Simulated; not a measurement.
# Sb (R-3m, 2 atoms in the cell): energy less the reference against strain, fitted and tested on a withheld row

System: Sb (R-3m, 2 atoms in the cell), 2 Sb in the cell. From the study “Sb (R-3m, 2 atoms in the cell) under uniaxial strain along c”.

Method: DFT PBEsol, scalar-relativistic, plane waves, PAW; PAW set soft_1. Settings shared by all rows: cutoff 420 eV, 12×12×12 k-mesh. Spin-orbit coupling is left out, which can matter for the heavy elements here. The PAW files were made for PBE; the program adapts parts of them to the functional of the run, but their partial waves stay those of PBE, an approximation that was not tested in this session. Only the zone centre was solved, so an instability at another wavevector cannot show here.

Stress is positive in compression; energies are extrapolated to zero smearing, and E0 is that at rest; the edges not held and the atoms are relaxed in each cell; all runs use 12×12×12 k points and Methfessel-Paxton smearing of 0.2 eV.

Results; the value marked ? is withheld:

| strain (%) | energy less the reference (meV/atom) |
| --- | --- |
| -4 | 6.775 |
| -3 | 3.782 |
| -2 | 1.669 |
| -1 | 0.416 |
| 0 | 0.000 |
| 1 | ? |
| 2 | 1.478 |
| 3 | 3.219 |
| 4 | 5.523 |

**Question.** Choose a law, fit it, and give the withheld energy less the reference (strain = 1 %).

**Law.** Counted from rest, the energy starts with the square of the strain, and a cubic term holds the first anharmonic part. In symbols, E = c2 x² + c3 x³, x in %, with energy less the reference in meV/atom.

**Fit.** Least squares on 7 rows gives c2 = 0.38581 and c3 = -0.0099077.

| strain (%) | computed | fit | computed − fit |
| --- | --- | --- | --- |
| -4 | 6.775 | 6.8071 | -0.0321 |
| -3 | 3.782 | 3.7398 | 0.0422 |
| -2 | 1.669 | 1.6225 | 0.0465 |
| -1 | 0.416 | 0.3957 | 0.0203 |
| 2 | 1.478 | 1.4640 | 0.0140 |
| 3 | 3.219 | 3.2048 | 0.0142 |
| 4 | 5.523 | 5.5389 | -0.0159 |

The cubic term is negative, so stretching costs less than compression of the same size.

**Prediction.** At strain = 1 % the law predicts 0.3759 meV/atom. The computed value is 0.377 meV/atom, 0.0011 above the prediction. The row lies between fitted rows, so this is an interpolation. The miss is smaller than the rms residual of the fit, 0.0294.

Wall times in the study that this comes from, which may hold more runs than are used here (PBEsol, Sb, 2 atoms, k-mesh 12×12×12, cutoff 420 eV), all on 4 threads of Intel Xeon at 2.50GHz (Skylake/Cascade Lake), shared host:

| run | runs | wall time |
| --- | --- | --- |
| cell relaxation | 10 | 36 to 97 s each |
| DFPT phonons | 9 | 74 s to 2 min each |

[Hosts, paths, dates, database ids (printed as entryN), source tags and the programs' standing remarks are cut or masked in the printed files.]
